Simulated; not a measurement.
# How well the gap of CuI (Marshite) can be computed, part 3 of 3

The study climbs from cheap functionals to G0W0 on CuI (Marshite) and then asks what each convergence step is worth.

Density functionals, hybrids, G0W0, plane waves, PAW. Known limits of the many-body steps: not at the basis limit; d shell near the gap, gap tends to lie low; no spin-orbit coupling; coarse k mesh.

So far. Step 12 (G0W0, 4×4×4 mesh, 357 empty bands, screening to 200 eV): Against the run with 4×4×4 mesh, 166 empty bands, screening to 120 eV, the gap moves by −0.08 eV. Step 13 (G0W0@HSE06, 4×4×4 mesh, 166 empty bands, screening to …): Against the run with 4×4×4 mesh, 166 empty bands, screening to 120 eV on PBE, the gap moves by +0.76 eV, while the start moved by +1.53 eV.

The database entry behind the starting cell differs from later determinations by our own check (about 0.15 % long (mineral sample)), so it need not match the best structure at ambient conditions.

In doubt: one-shot GW on d or f shells is unsure (steps 10, 11, 12, 13, 14, 15, 16), so the values of those runs are not to be relied on; masses and optical values from hybrid runs of this build are listed as unsure (step 13), which bears on the screening that GW takes from such a start.

### 14. G0W0@PBE, 4×4×4 mesh, 166 empty bands, screening to 120 eV, plasmon pole

A plasmon pole stands in for the full frequency dependence of the screening; this run shows what that costs in accuracy.

This step: G0W0 on PBE, plane waves, PAW.

input.yaml reads:

```yaml
crystal:
  lattice:
    - [0.0, 3.0315, 3.0315]
    - [3.0315, 0.0, 3.0315]
    - [3.0315, 3.0315, 0.0]
  atoms:
    - { symbol: Cu, position: [0.25, 0.25, 0.25] }
    - { symbol: I, position: [0.0, 0.0, 0.0] }
kpoints:
  mp_grid: { grid: [4, 4, 4] }
hamiltonian:
  xc: pbe
scf:
  occupations: { method: fixed }
gw:
  n_empty_bands: 166
  ecut_chi: 120
  qp_bands: [v2, c2]
  qp_kpoints: band_edges
  screening: { model: godby_needs }
```

On the command line:

```sh
$ dft run input.yaml --threads 3 --pin off --max-ram 92160MiB --backend cuda --events-out ev --progress --plain --runs-dir out --devices 1 --max-vram 13GiB  # rebuilt from the run's record
```

Numbers of over 12 decimals in the logs are rounded to 6 here.

The program printed:

```text
GPUs: using 1 of 1 available (devices: 1).
[...]
GPU FFT provider: cuFFT
GPU libraries: cuBLAS 13.8.2, cuFFT 12.4.0, cuSOLVER 12.3.4
Crystal: 2 atoms, lattice volume = 55.719 Å³
Basis set: ecut = 420 eV, 1067 PW (Γ)
Bands: 22, of which v1, the nominal top of the filled ones, is band 18 counted from 1 (17 counted from 0)
Symmetry: 24 space group operations
[...]
k-points: 8 of 64 (time reversal used)
[...]
1    20     13.5934    -7.1787    -4.3478   -11.7666  0.8068    13.8338    13.8334  root
[...]
6    17      6.6693   -41.6485     8.0110   -32.9531  0.7294     5.9803     5.9848  root
     6    18      6.6693   -41.6485     8.0110   -32.9531  0.7294     5.9803     5.9848  root
     6    19     10.8735    -9.4132    -3.1696   -12.6009  0.8133    10.8916    10.8916  root
     6    20     11.0618   -10.8944    -3.4715   -14.6263  0.8054    11.3225    11.3221  root
[key lines of the parts left out:]
SCF converged after 6 iterations
Free energy (F): -14138.331692 eV
Fermi energy:    8.168152 eV
```

Elapsed: 8.5 s, on 1 × NVIDIA H100 80GB HBM3 (shared by 6 runs) with 3 threads of AMD EPYC 7R13 (Zen 3), shared host; peak memory 1.2 GiB.

This step gave:

* bands summed: 184
* plasmon-pole fit frequency: 29.85 eV
* RPA ε∞ on this mesh (eigenvalues): 9.418, 9.418, 9.418
* plane waves in the screening matrix: 169
* G0W0 gap on the mesh: 1.945 eV
* k of the valence top: 0, 0, 0
* k of the conduction bottom: 0, 0, 0
* starting gap on the mesh: 1.118 eV
* least direct G0W0 gap on the computed points: 1.945 eV

Against the run with 4×4×4 mesh, 166 empty bands, screening to 120 eV, the gap moves by −0.004 eV.

### 15. G0W0@PBE, 4×4×4 mesh, 166 empty bands, screening to 120 eV, hard PAW files

Other atomic data (hard PAW) test the pseudisation: the cutoff goes from 420 to 700 eV, with the same valence electrons.

Edit input.yaml of step 14 so:

```diff
@@ -12,2 +12,3 @@
   xc: pbe
+  pseudopotentials: { kind: paw, source: dft }
 scf:
@@ -19,2 +20,2 @@
   qp_kpoints: band_edges
-  screening: { model: godby_needs }
+  screening: { model: contour_deformation }
```

The program printed:

```text
GPUs: using 1 of 1 available (devices: 1).
[...]
GPU FFT provider: cuFFT
GPU libraries: cuBLAS 13.8.2, cuFFT 12.4.0, cuSOLVER 12.3.4
Crystal: 2 atoms, lattice volume = 55.719 Å³
Basis set: ecut = 700 eV, 2397 PW (Γ)
Bands: 22, of which v1, the nominal top of the filled ones, is band 18 counted from 1 (17 counted from 0)
Symmetry: 24 space group operations
[...]
k-points: 8 of 64 (time reversal used)
[...]
1    20     13.6964    -7.1790    -4.3552   -11.7669  0.7455    13.9315    13.9292  root
[...]
6    17      6.7723   -41.6488     8.0963   -32.9507  0.6500     6.1472     6.1705  root
     6    18      6.7723   -41.6488     8.0963   -32.9507  0.6500     6.1472     6.1705  root
     6    19     10.9746    -9.4136    -3.1494   -12.6013  0.7687    11.0129    11.0129  root
     6    20     11.1639   -10.8877    -3.4734   -14.6150  0.7589    11.4202    11.4177  root
[key lines of the parts left out:]
SCF converged after 9 iterations
Free energy (F): -14140.927629 eV
Fermi energy:    8.270742 eV
```

Elapsed: 5.9 s, on 1 × NVIDIA H100 80GB HBM3 (shared by 6 runs) with 3 threads; peak memory 1.2 GiB; 9.5 s of CPU time.

Numbers from this step:

- bands summed: 184
- RPA ε∞ on this mesh (eigenvalues): 9.427, 9.427, 9.427
- plane waves in the screening matrix: 169
- G0W0 gap on the mesh: 1.952 eV
- k of the valence top: 0, 0, 0
- k of the conduction bottom: 0, 0, 0
- starting gap on the mesh: 1.118 eV
- least direct G0W0 gap on the computed points: 1.952 eV

Against the run with 4×4×4 mesh, 166 empty bands, screening to 120 eV, the gap moves by +0.003 eV.

### 16. G0W0@LDA, 4×4×4 mesh, 166 empty bands, screening to 120 eV

This step: G0W0 on LDA, plane waves, PAW.

Edit input.yaml of step 15 so:

```diff
@@ -11,4 +11,3 @@
 hamiltonian:
-  xc: pbe
-  pseudopotentials: { kind: paw, source: dft }
+  xc: lda
 scf:
```

The program printed:

```text
GPUs: using 1 of 1 available (devices: 1).
[...]
GPU FFT provider: cuFFT
GPU libraries: cuBLAS 13.8.2, cuFFT 12.4.0, cuSOLVER 12.3.4
Crystal: 2 atoms, lattice volume = 55.719 Å³
Basis set: ecut = 420 eV, 1067 PW (Γ)
Bands: 22, of which v1, the nominal top of the filled ones, is band 18 counted from 1 (17 counted from 0)
Symmetry: 24 space group operations
[...]
k-points: 8 of 64 (time reversal used)
[...]
1    20     13.1551    -7.8650    -4.5300   -12.8557  0.7321    13.6314    13.6158  root
[...]
6    17      6.2432   -41.2588     7.9175   -32.9511  0.6425     5.8417     5.8531  root
     6    18      6.2432   -41.2588     7.9175   -32.9511  0.6425     5.8417     5.8531  root
     6    19     10.3897    -9.4217    -3.2760   -13.0325  0.7565    10.7312    10.7244  root
     6    20     10.6162   -10.8860    -3.6077   -14.9996  0.7471    11.1412    11.1220  root
[key lines of the parts left out:]
SCF converged after 6 iterations
Free energy (F): -13911.678935 eV
Fermi energy:    7.786299 eV
```

The job ended after 5.3 s (1 × NVIDIA H100 80GB HBM3 (shared by 6 runs) with 3 threads; peak memory 1.1 GiB; 8.4 s of CPU time).

This step gave:

```
bands summed                                 : 184
RPA ε∞ on this mesh (eigenvalues)            : 11.98, 11.98, 11.98
plane waves in the screening matrix          : 169
G0W0 gap on the mesh                         : 1.881 eV
k of the valence top                         : 0, 0, 0
k of the conduction bottom                   : 0, 0, 0
starting gap on the mesh                     : 0.9303 eV
least direct G0W0 gap on the computed points : 1.881 eV
```

Against the run with 4×4×4 mesh, 166 empty bands, screening to 120 eV on HSE06, the gap moves by −0.82 eV, while the start moved by −1.71 eV.

### 17. The ladder

Times are wall times on 1 × NVIDIA H100 80GB HBM3 (shared by 6 runs) with 3 threads of AMD EPYC 7R13 (Zen 3), shared host, good to a factor of about two. G0W0 rows are gaps on the mesh, lowered by the amount that the mesh misses the start's edges, a rough step that assumes the same correction there.

| level | gap (eV) | least direct gap (eV) | time |
| --- | --- | --- | --- |
| PBE | 1.12 | 1.12 | 3.1 s |
| LDA | 0.94 | 0.94 | 2.6 s |
| PBE+SOC | 0.97 | 0.97 | 3.8 s |
| r2SCAN | 1.61 | 1.61 | 4 s |
| HSE06 | 2.64 | 2.64 | 7.1 s |
| PBE0 | 3.33 | 3.33 | 6.9 s |
| DDH-PBE0 | 2.50 | 2.50 | 12 s |
| G0W0@PBE (58 empty bands) | 2.31 | - | 5.2 s |
| G0W0@PBE (166 empty bands) | 1.95 | - | 6.3 s |
| G0W0@PBE (357 empty bands) | 1.87 | - | 9 s |
| G0W0@HSE06 (166 empty bands) | 2.71 | - | 18 s |
| G0W0@PBE (166 empty bands, plasmon pole) | 1.94 | - | 8.5 s |
| G0W0@PBE (166 empty bands, hard PAW) | 1.95 | - | 5.9 s |
| G0W0@LDA (166 empty bands) | 1.88 | - | 5.3 s |

### 18. Adding up the best estimate

| term | eV | running total (eV) |
| --- | --- | --- |
| G0W0 on the mesh, top rung | 1.872 | 1.872 |
| to the limit, by a line in one over the bands through the two top rungs | −0.074 | 1.799 |
| spin-orbit change, from PBE | −0.155 | 1.644 |

Changes that are not added in, each against a run with equal bands and cutoff:

| change | eV |
| --- | --- |
| start HSE06 | +0.76 |
| plasmon pole in place of full frequency | −0.004 |
| hard PAW files | +0.003 |
| start LDA | −0.07 |

### 19. Summary of results

| Property | Result |
| --- | --- |
| PBE gap | 1.12 eV, direct |
| HSE06 | 2.64 eV |
| PBE0 | 3.33 eV |
| DDH-PBE0 | 2.50 eV |
| G0W0, top rung on the mesh | 1.87 eV |
| best estimate, G0W0@PBE with spin-orbit change | 1.64 eV |
| GW settings of the top rung | 4×4×4 mesh, 357 empty bands, screening to 200 eV |
| known limits | one-shot GW, static lattice; one k mesh, untested; d shell near the gap, gap tends to lie low |

What this shows: The best estimate for G0W0@PBE is 1.64 eV, direct on the mesh, against 0.97 eV at the start (both with spin-orbit coupling). The pair of rungs below gives a limit −0.11 eV away. Of the changes left open the largest, +0.76 eV, comes from starting at HSE06. Among the functionals r2SCAN comes nearest: −0.19 eV from the estimate without its spin-orbit term (1.80 eV). That ranking leans on the start chosen for G0W0. The RPA ε∞ on the GW mesh averages 9.4 against 6.4 from perturbation theory, which takes a denser mesh of its own: the GW mesh overstates the screening, which tends to leave the correction low. All runs took 1.9 min, 50 % of it in G0W0. A d shell, filled or nearly so, lies near the gap. One-shot GW converges very slowly in bands there, not always from below, and on a semilocal start the gap tends to come out low; starts rich in exact exchange can overshoot instead.

[Paths, hosts, dates, memory and timing lines, banners, echoed tables and standing remarks are left out of the program output.]

[Logs are printed without paths, hosts, clocks, repeated set-up lines and the standing remarks that a program may print on its own settings, such as how far it seeks lower states.]

[Runs of the session that timed out or met a known fault of the program may be left out.]

[Cells called generated may have been cut or substituted from an entry of the Crystallography Open Database or the Materials Project.]

[Hosts, paths, dates, database ids (printed as entryN), source tags and the programs' standing remarks are cut or masked in the printed files.]
